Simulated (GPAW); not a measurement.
# Tl2S (Carlinite, P-3m1): the S K absorption edge

What does one-electron theory with a core hole give for the S K edge of Tl2S (Carlinite, P-3m1)?

Method: X-ray absorption from dipole matrix elements to empty bands, plane-wave PAW PBE, without spin-orbit coupling, in GPAW 26.7.0.

## (1) The starting structure

The structure is trigonal, space group P-3m1 (No. 164). Conventional cell: a = 4.050 Å, b = 4.050 Å, c = 6.063 Å, α = 90.00°, β = 90.00°, γ = 120.00°. Tl has 3 S at 2.87 Å nearest. Nearest to S lie 6 Tl at 2.87 Å. Farther neighbours and most contacts between anions are not listed.

Structure file:

```xyz
3
Lattice="4.0500 0.0000 0.0000 -2.0250 3.5074 0.0000 0.0000 0.0000 6.0633" Properties=species:S:1:pos:R:3 pbc="T T T"
Tl    2.0250    1.1691    1.6626
Tl    0.0000    2.3383    4.4008
S     0.0000    0.0000    0.0000
```

## (2) Ground state of the crystal

The ground state comes first: it tells whether the system has a gap, which decides how the excited electron is treated.

Contents of scf.py:

```python
import numpy as np
from ase import Atoms
from ase.parallel import parprint, paropen
from gpaw import GPAW, PW, FermiDirac, Mixer, MixerDif, setup_paths
from gpaw.test import gen
setup_paths.insert(0, '.')
gen('S', name='nch1s', xcname='PBE', corehole=(1, 0, 0), write_xml=True)
from gpaw.mpi import world
world.barrier()

atoms = Atoms('Tl2S',
    cell=[[4.05, 0, 0],
     [-2.025, 3.50740289, 0],
     [0, 0, 6.06333333]],
    scaled_positions=[[0.66666667, 0.33333333, 0.2742],
     [0.33333333, 0.66666667, 0.7258],
     [0, 0, 0]],
    pbc=True)
atoms.calc = calc = GPAW(legacy_gpaw=True, mode=PW(430, force_complex_dtype=True), xc='PBE', setups={2: 'nch1s'},
    kpts={'size': (7, 7, 4), 'gamma': True}, occupations=FermiDirac(0.05),
    charge=0, mixer=Mixer(0.1, 5, 50), maxiter=150,
    convergence={'density': 0.0001, 'eigenstates': 1e-6}, txt='scf.txt')
energy = atoms.get_potential_energy() + calc.get_reference_energy()
ef = calc.get_fermi_level()
out = dict(energy=energy, fermi=ef, forces=atoms.get_forces().tolist())
parprint(f'all-electron energy {energy:.4f} eV, Fermi level {ef:.4f} eV')
ev = np.array([[calc.get_eigenvalues(k, s) for k in range(len(calc.get_ibz_k_points()))] for s in range(calc.get_number_of_spins())])
out['homo'], out['lumo'], out['counts'] = ev[ev < ef].max(), ev[ev > ef].min(), sorted(set((ev < ef).sum((0, 2)).tolist()))
out['filled'] = (ev[:, 0] < ef).sum(1).tolist()
import json
with paropen('out.json', 'w') as f:
    json.dump(out, f)
```

Started as:

```sh
OMP_NUM_THREADS=1 mpirun -n 4 gpaw python scf.py
```

Numbers of over 12 decimals in the logs are rounded to 6 here.

The log of the run:

```text
Input parameters:
  convergence: {density: 0.0001,
                eigenstates: 1e-06}
  kpts: {gamma: True,
         size: (7, 7, 4)}
  maxiter: 150
  mixer: {backend: pulay,
          beta: 0.1,
          method: separate,
          nmaxold: 5,
          weight: 50}
  mode: {ecut: 430.0,
         force_complex_dtype: True,
         name: pw}
  occupations: {fixmagmom: False,
                name: fermi-dirac,
                width: 0.05}
  setups: {2: nch1s}
  xc: PBE

Initialize ...

[... PAW data sets ...]

Reference energy: -1110947.580742  # eV

Spin-paired calculation

[... convergence settings ...]
Symmetries present (total): 4
  [... symmetry matrices ...]

196 k-points: 7 x 7 x 4 Monkhorst-Pack grid + [0.000000,0.000000,1/8]
60 k-points in the irreducible part of the Brillouin zone
       k-points in crystal coordinates                weights
   0:     0.00000000    0.00000000    0.00000000          1/196
   1:     0.00000000    0.00000000    0.25000000          2/196
   2:     0.00000000    0.00000000    0.50000000          1/196
   3:     0.00000000    0.14285714   -0.25000000          2/196
   4:     0.00000000    0.14285714    0.00000000          2/196
   5:     0.00000000    0.14285714    0.25000000          2/196
   6:     0.00000000    0.14285714    0.50000000          2/196
   7:     0.00000000    0.28571429   -0.25000000          2/196
   8:     0.00000000    0.28571429    0.00000000          2/196
   9:     0.00000000    0.28571429    0.25000000          2/196
          ...
  59:     0.42857143    0.42857143    0.50000000          4/196

Wave functions: Plane wave expansion
  Cutoff energy: 430.000 eV
  Number of coefficients (min, max): 1725, 1772
  Pulay-stress correction: 0.000000 eV/Ang^3 (de/decut=0.000000)
  Using FFTW library
  Wavefunction extrapolation:
    Improved wavefunction reuse through dual PAW basis

Occupation numbers: Fermi-Dirac:
  width: 0.0500  # eV

Eigensolver
   Davidson(niter=2)

Densities:
  Coarse grid: 20*20*30 grid
  Fine grid: 40*40*60 grid
  Total Charge: 0.000000

Density mixing:
  Method: separate
  Backend: pulay
  Linear mixing parameter: 0.1
  old densities: 5
  Width of damping distribution: 1.1
  Damping of long wavelength oscillations: 50

[... Hamiltonian set-up ...]
Number of atoms: 3
Number of atomic orbitals: 22
Number of bands in calculation: 22
Number of valence electrons: 32
Bands to converge: occupied

... initialized

Initializing position-dependent things.

Density initialized from atomic densities
Creating initial wave functions:
  22 bands from LCAO basis set

         Tl

             Tl

       S

Atomic positions and initial magnetic moments

Positions:
   0 Tl     2.025000    1.169134    1.662566    ( 0.0000,  0.0000,  0.0000)
   1 Tl    -0.000000    2.338269    4.400767    ( 0.0000,  0.0000,  0.0000)
   2 S      0.000000    0.000000    0.000000    ( 0.0000,  0.0000,  0.0000)

Unit cell:
           periodic     x           y           z      points  spacing
  1. axis:    yes    4.050000    0.000000    0.000000    20     0.1754
  2. axis:    yes   -2.025000    3.507403    0.000000    20     0.1754
  3. axis:    yes    0.000000    0.000000    6.063333    30     0.2021

  Lengths:   4.050000   4.050000   6.063333
  Angles:   90.000000  90.000000 120.000000

Effective grid spacing dv^(1/3) = 0.1929

iter:   1   -10.427572
iter:   2   -10.161092   -1.85  -1.31
iter:   3    -9.913207   -2.03  -1.40
iter:   4    -9.915956   -2.71  -1.64
iter:   5    -9.900769c  -2.62  -1.81
iter:   6    -9.899049   -3.69  -2.18
iter:   7    -9.899628c  -4.35  -2.53
iter:   8    -9.899577c  -4.88  -3.08
iter:   9    -9.899611c  -5.28  -3.14
iter:  10    -9.899611c  -6.47c -3.95
iter:  11    -9.899611c  -7.28c -4.08c

Converged after 11 iterations.

Dipole moment: (-0.000000, -0.000000, -0.000000) |e|*Ang

Energy contributions relative to reference atoms: (reference = -1110947.580742)

Kinetic:        +23.896492
Potential:      -23.024701
External:        +0.000000
XC:             -11.073131
Entropy (-ST):   -0.004653
Local:           +0.304056
SIC:             +0.000000
--------------------------
Free energy:     -9.901937
Extrapolated:    -9.899611

Showing only first 2 kpts
 Kpt  Band  Eigenvalues  Occupancy
  0    14      4.00268    2.00000
  0    15      6.41932    0.00000
  0    16      6.56804    0.00000
  0    17      9.66216    0.00000

  1    14      3.98563    2.00000
  1    15      5.04047    2.00000
  1    16      7.94724    0.00000
  1    17      9.92996    0.00000

Fermi level: 5.77201

No gap
No difference between direct/indirect transitions

Forces in eV/Ang:
  0 Tl    0.00000   -0.00002    0.16885
  1 Tl    0.00000    0.00002   -0.16885
  2 S     0.00000    0.00000    0.00000
Scalar-relativistic atomic PBE calculation for S (Sulfur, Z=16)
Core hole in 1s state (1s occupation: 2.0)
450 radial gridpoints.
|------------------------------------------------|
|------------------------------------------------|
[... the atom generator's iteration count ...]

Energy contributions:
-------------------------
Kinetic:     +400.475044
XC:           -25.464799
Potential:   -774.020431
-------------------------
Total:       -399.010186

state      eigenvalue         ekin         rmax
-----------------------------------------------
1s^2.0 :   -88.400017   122.217219        0.063
2s^2.0 :    -7.779192    18.562705        0.388
2p^6.0 :    -5.751522    17.633089        0.326
3s^2.0 :    -0.634076     2.729428        1.412
3p^4.0 :    -0.257545     1.914451        1.605
-----------------------------------------------
(units: Bohr and Hartree)

Generating PAW setup
Kinetic energy of the core from tauc = 388.453022
Cutoffs:
rc(s)=1.840
rc(p)=1.850
rc(d)=1.700
rc(vbar)=1.720
rc(comp)=1.430
rc(nct)=1.850

Kinetic energy of the core states: 387.358382
Charge: 0.0
Core electrons: 10.0
Valence electrons: 6.0
Pseudo-core charge: 0.058697
Shape function alpha=4.890
Pseudo-electron charge 6.443685
state    eigenvalue         norm
--------------------------------
3s(2) :    -0.634076     1.192540
*s    :     0.365924
3p(4) :    -0.257545     0.999977
*p    :     0.742455
*d    :     0.000000
--------------------------------

Diagonalizing with gridspacing h=0.050

state   all-electron     PAW
-------------------------------
3s:      -0.634076    -0.634693
3p:      -0.257545    -0.257957
*d:                    0.042231
*f:                    0.074234
-------------------------------
all-electron energy -1110957.4804 eV, Fermi level 5.7720 eV
```

Run time: 7.9 s. Hardware: 4 MPI ranks of Intel Xeon Platinum 8488C (Sapphire Rapids), shared host; peak memory 0.2 GiB.

The mesh shows no gap, so the system is treated as a metal and the core electron is put at the Fermi level (neutral cell).

## (3) Spectrum without a core hole, S atom 3

This cheap baseline ignores the attraction of the hole: it shows the absorber's empty states as they are in the ground state. The data set with a hole of occupation 0 only carries the core orbital.

The absorber has 6 Tl at 2.87 Å (octahedral, site symmetry -3m).

Contents of xas.py:

```python
import numpy as np
from ase import Atoms
from ase.parallel import parprint, paropen
from gpaw import GPAW, PW, FermiDirac, Mixer, MixerDif, setup_paths
from gpaw.test import gen
setup_paths.insert(0, '.')
gen('S', name='nch1s', xcname='PBE', corehole=(1, 0, 0), write_xml=True)
from gpaw.mpi import world
world.barrier()

atoms = Atoms('Tl2S',
    cell=[[4.05, 0, 0],
     [-2.025, 3.50740289, 0],
     [0, 0, 6.06333333]],
    scaled_positions=[[0.66666667, 0.33333333, 0.2742],
     [0.33333333, 0.66666667, 0.7258],
     [0, 0, 0]],
    pbc=True)
atoms.calc = calc = GPAW(legacy_gpaw=True, mode=PW(430, force_complex_dtype=True), xc='PBE', setups={2: 'nch1s'},
    kpts={'size': (10, 10, 6), 'gamma': True}, occupations=FermiDirac(0.1),
    charge=0, mixer=Mixer(0.1, 5, 50), maxiter=150,
    convergence={'density': 0.0001, 'eigenstates': 1e-6}, txt='scf.txt')
energy = atoms.get_potential_energy() + calc.get_reference_energy()
ef = calc.get_fermi_level()
out = dict(energy=energy, fermi=ef, forces=atoms.get_forces().tolist())
parprint(f'all-electron energy {energy:.4f} eV, Fermi level {ef:.4f} eV')
ev = np.array([[calc.get_eigenvalues(k, s) for k in range(len(calc.get_ibz_k_points()))] for s in range(calc.get_number_of_spins())])
out['homo'], out['lumo'], out['counts'] = ev[ev < ef].max(), ev[ev > ef].min(), sorted(set((ev < ef).sum((0, 2)).tolist()))
out['filled'] = (ev[:, 0] < ef).sum(1).tolist()

from ase.units import Ha
from gpaw.xas import dipole_matrix_elements
nb = int(calc.get_number_of_electrons() / 2) + 54
top, nb = nb, nb + 8 + nb // 12
nscf = calc.fixed_density(kpts={'size': (6, 6, 4), 'gamma': True}, nbands=nb,
    convergence={'bands': top, 'eigenstates': 5e-3}, maxiter=60, txt='nscf.txt')
cell = atoms.cell.array
ops = [cell.T @ U.T @ np.linalg.inv(cell.T) for U in nscf.wfs.kd.symmetry.op_scc]
E = np.arange(-25, 34, 0.1)
fwhm = np.interp(E, [4, 25], [0.9, 3.5])
Y, X, zero, highest = 0, 0, 1e9, 1e9
for spin in range(nscf.get_number_of_spins()):
    wfs = nscf.wfs
    mine = wfs.bd.get_slice()  # this rank's bands
    A = dipole_matrix_elements(wfs.setups[2])
    eps = np.zeros((wfs.kd.nibzkpts, nb))
    d = np.zeros((3, A.shape[1], wfs.kd.nibzkpts, nb), complex)
    for kpt in wfs.kpt_u:
        if kpt.s == spin and 2 in kpt.P_ani:
            eps[kpt.k, mine] = kpt.eps_n * Ha
            d[:, :, kpt.k, mine] = (kpt.weight * wfs.nspins / 2) ** 0.5 * np.inner(A, kpt.P_ani[2])
    world.sum(eps)
    world.sum(d)
    T = np.einsum('amkn,bmkn->abkn', d, d.conj()).real
    T = sum(np.einsum('ai,ijkn,bj->abkn', R, T, R) for R in ops) / len(ops)
    empty = eps > ef
    zero, highest = min(zero, eps[empty].min()), min(highest, eps[:, top - 1].min())
    lines = [(eps, T, empty)] if spin == 0 else lines + [(eps, T, empty)]
for eps, T, empty in lines:
    f = np.einsum('aakn->akn', T).reshape(3, -1)
    x = eps.ravel() - zero
    w = np.interp(x, E, fwhm) / 2.35482
    g = np.exp(-0.5 * ((E[:, None] - x) / w) ** 2) / (w * (2 * np.pi) ** 0.5)
    Y = Y + (f * empty.ravel()) @ g.T
    X = X + (f * ~empty.ravel()) @ g.T
out.update(E=E.round(2).tolist(), xas=Y.tolist(), xes=X.tolist(), zero=zero, valid=highest - zero, nk=len(eps), nb=nb)
for i in range(0, len(E), 10):
    parprint(f'{E[i]:7.2f}', *(f'{v:10.3e}' for v in Y[:, i]))
import json
with paropen('out.json', 'w') as f:
    json.dump(out, f)
```

Started as:

```sh
OMP_NUM_THREADS=1 mpirun -n 4 gpaw python xas.py
```

The log of the run:

```text
Input parameters:
  convergence: {density: 0.0001,
                eigenstates: 1e-06}
  kpts: {gamma: True,
         size: (10, 10, 6)}
  maxiter: 150
  mixer: {backend: pulay,
          beta: 0.1,
          method: separate,
          nmaxold: 5,
          weight: 50}
  mode: {ecut: 430.0,
         force_complex_dtype: True,
         name: pw}
  occupations: {fixmagmom: False,
                name: fermi-dirac,
[...]
*p    :     0.742455
*d    :     0.000000
--------------------------------

Diagonalizing with gridspacing h=0.050

state   all-electron     PAW
-------------------------------
3s:      -0.634076    -0.634693
3p:      -0.257545    -0.257957
*d:                    0.042231
*f:                    0.074234
-------------------------------
all-electron energy -1110957.4804 eV, Fermi level 5.7693 eV
[...]
32.00  2.562e-06  2.562e-06  1.946e-06
  33.00  2.518e-06  2.517e-06  2.056e-06
[key lines of the parts left out:]
Converged after 10 iterations.
Dipole moment: (-0.000000, -0.000000, -0.000000) |e|*Ang
Free energy:     -9.906418
Fermi level: 5.76931
```

The job ended after 25 s (4 MPI ranks; peak memory 0.3 GiB).

The S K spectrum, S atom 3, no core hole (energy from the lowest empty level; intensity scaled to a mean of 1 over the first 20 eV; polarised curves are means over the symmetry-equivalent atoms):

```
E (eV)  isotropic  ε ⊥ c  ε ∥ c
  -2.0       0.00   0.00   0.00
  -1.4       0.00   0.00   0.00
  -0.8       0.01   0.01   0.01
  -0.2       0.15   0.14   0.17
   0.4       0.39   0.39   0.40
   1.0       1.00   1.08   0.85
   1.6       1.61   1.73   1.38
   2.2       1.76   1.78   1.71
   2.8       1.72   1.52   2.11
   3.4       1.15   1.04   1.39
   4.0       1.63   1.82   1.25
   4.6       1.89   2.16   1.34
   5.2       2.88   3.17   2.32
   5.8       2.61   2.41   3.00
   6.4       1.20   1.03   1.56
   7.0       0.51   0.49   0.55
   7.6       0.38   0.45   0.24
   8.2       0.28   0.35   0.13
   8.8       0.18   0.22   0.12
   9.4       0.20   0.20   0.20
  10.0       0.30   0.29   0.30
  10.6       0.44   0.45   0.42
  11.2       0.58   0.60   0.54
  11.8       0.71   0.71   0.71
  12.4       0.83   0.79   0.91
  13.0       0.91   0.84   1.05
  13.6       0.95   0.88   1.10
  14.2       0.97   0.90   1.11
  14.8       1.01   0.96   1.11
  15.4       1.05   1.04   1.07
  16.0       1.03   1.06   0.98
  16.6       0.96   0.98   0.91
  17.2       0.87   0.86   0.88
  17.8       0.80   0.78   0.85
  18.4       0.77   0.75   0.79
  19.0       0.75   0.77   0.73
  19.6       0.76   0.80   0.68
  20.2       0.77   0.82   0.68
  20.8       0.81   0.85   0.73
  21.4       0.88   0.91   0.82
  22.0       1.00   1.02   0.95
  22.6       1.16   1.19   1.10
  23.2       1.33   1.37   1.24
  23.8       1.45   1.50   1.34
  24.4       1.48   1.53   1.39
  25.0       1.43   1.45   1.40
  25.6       1.32   1.29   1.38
  26.2       1.19   1.11   1.33
  26.8       1.06   0.97   1.26
  27.4       0.97   0.87   1.16
  28.0       0.90   0.82   1.06
  28.6       0.86   0.81   0.95
  29.2       0.83   0.81   0.86
  29.8       0.81   0.83   0.77
  30.4       0.80   0.84   0.71
  31.0       0.80   0.86   0.67
  31.6       0.81   0.88   0.66
```

Main maxima below 24 eV (height): 2.5 eV (1.81), 5.4 eV (3.05) and 15.6 eV (1.05). A K edge sees empty p states on the absorber.

The same matrix elements for filled bands give the S K emission of S atom 3 (ground-state approximation; energy from the lowest empty level, largest value 1):

```
E (eV)  emission
-24.00      0.00
-23.25      0.00
-22.50      0.00
-21.75      0.00
-21.00      0.00
-20.25      0.00
-19.50      0.00
-18.75      0.00
-18.00      0.00
-17.25      0.00
-16.50      0.00
-15.75      0.00
-15.00      0.00
-14.25      0.00
-13.50      0.00
-12.75      0.00
-12.00      0.02
-11.25      0.01
-10.50      0.00
 -9.75      0.00
 -9.00      0.00
 -8.25      0.01
 -7.50      0.09
 -6.75      0.16
 -6.00      0.15
 -5.25      0.06
 -4.50      0.14
 -3.75      0.48
 -3.00      0.98
 -2.25      0.76
 -1.50      0.38
 -0.75      0.15
  0.00      0.01
  0.75      0.00
  1.50      0.00
  2.25      0.00
  3.00      0.00
```

Emission maxima: -6.8 eV (0.16) and -2.8 eV (1.00).

## (4) Supercell without a hole, the energy reference

The photon energy needs a difference of total energies, so the cell and mesh of the coming hole run are first run without a hole.

Edit scf.py of step 2 so:

```diff
@@ -10,12 +10,18 @@
 
-atoms = Atoms('Tl2S',
-    cell=[[4.05, 0, 0],
-     [-2.025, 3.50740289, 0],
-     [0, 0, 6.06333333]],
-    scaled_positions=[[0.66666667, 0.33333333, 0.2742],
-     [0.33333333, 0.66666667, 0.7258],
-     [0, 0, 0]],
+atoms = Atoms('Tl6S3',
+    cell=[[0, -7.01480577, 0],
+     [6.075, -3.50740289, 0],
+     [-2.025, 3.50740289, 6.06333333]],
+    scaled_positions=[[0.75806667, 0.42473333, 0.2742],
+     [0.0914, 0.75806667, 0.2742],
+     [0.42473333, 0.0914, 0.2742],
+     [0.9086, 0.24193333, 0.7258],
+     [0.24193333, 0.57526667, 0.7258],
+     [0.57526667, 0.9086, 0.7258],
+     [0, 0, 0],
+     [0.33333333, 0.33333333, 0],
+     [0.66666667, 0.66666667, 0]],
     pbc=True)
-atoms.calc = calc = GPAW(legacy_gpaw=True, mode=PW(430, force_complex_dtype=True), xc='PBE', setups={2: 'nch1s'},
-    kpts={'size': (7, 7, 4), 'gamma': True}, occupations=FermiDirac(0.05),
+atoms.calc = calc = GPAW(legacy_gpaw=True, mode=PW(430, force_complex_dtype=True), xc='PBE', setups={6: 'nch1s'},
+    kpts={'size': (3, 3, 3), 'gamma': True}, occupations=FermiDirac(0.1),
     charge=0, mixer=Mixer(0.1, 5, 50), maxiter=150,
```

Started as:

```sh
OMP_NUM_THREADS=1 mpirun -n 4 gpaw python scf.py
```

The log of the run:

```text
Input parameters:
  convergence: {density: 0.0001,
                eigenstates: 1e-06}
  kpts: {gamma: True,
         size: (3, 3, 3)}
  maxiter: 150
  mixer: {backend: pulay,
          beta: 0.1,
          method: separate,
          nmaxold: 5,
          weight: 50}
  mode: {ecut: 430.0,
         force_complex_dtype: True,
         name: pw}
  occupations: {fixmagmom: False,
                name: fermi-dirac,
[...]
3s(2) :    -0.634076     1.192540
*s    :     0.365924
3p(4) :    -0.257545     0.999977
*p    :     0.742455
*d    :     0.000000
--------------------------------

Diagonalizing with gridspacing h=0.050

state   all-electron     PAW
-------------------------------
3s:      -0.634076    -0.634693
3p:      -0.257545    -0.257957
*d:                    0.042231
*f:                    0.074234
-------------------------------
all-electron energy -3332872.3929 eV, Fermi level 5.8165 eV
[key lines of the parts left out:]
Converged after 10 iterations.
Dipole moment: (-0.000000, -0.000000, -0.000000) |e|*Ang
Free energy:    -29.668735
Fermi level: 5.81648
```

The job ended after 20 s (4 MPI ranks; peak memory 0.29 GiB).

Reference energy: -3332872.393 eV with the cores included.

(Continued in part 2 of 3.)

[Banner, clock and machine lines of the logs are left out without a mark of their own.]

[Logs are printed without paths, hosts, clocks, repeated set-up lines and the standing remarks that a program may print on its own settings, such as how far it seeks lower states.]

[Hosts, paths, dates, database ids (printed as entryN), source tags and the programs' standing remarks are cut or masked in the printed files.]

[Lists of maxima count a maximum above −3 eV only where it reaches 4 % of the highest in the window and stands out from its surroundings by 2 % of it (1.5 % where it reaches 55 %); shoulders and weaker maxima are passed over, and of the rest the first, up to two pre-edge ones and the few strongest are named.]
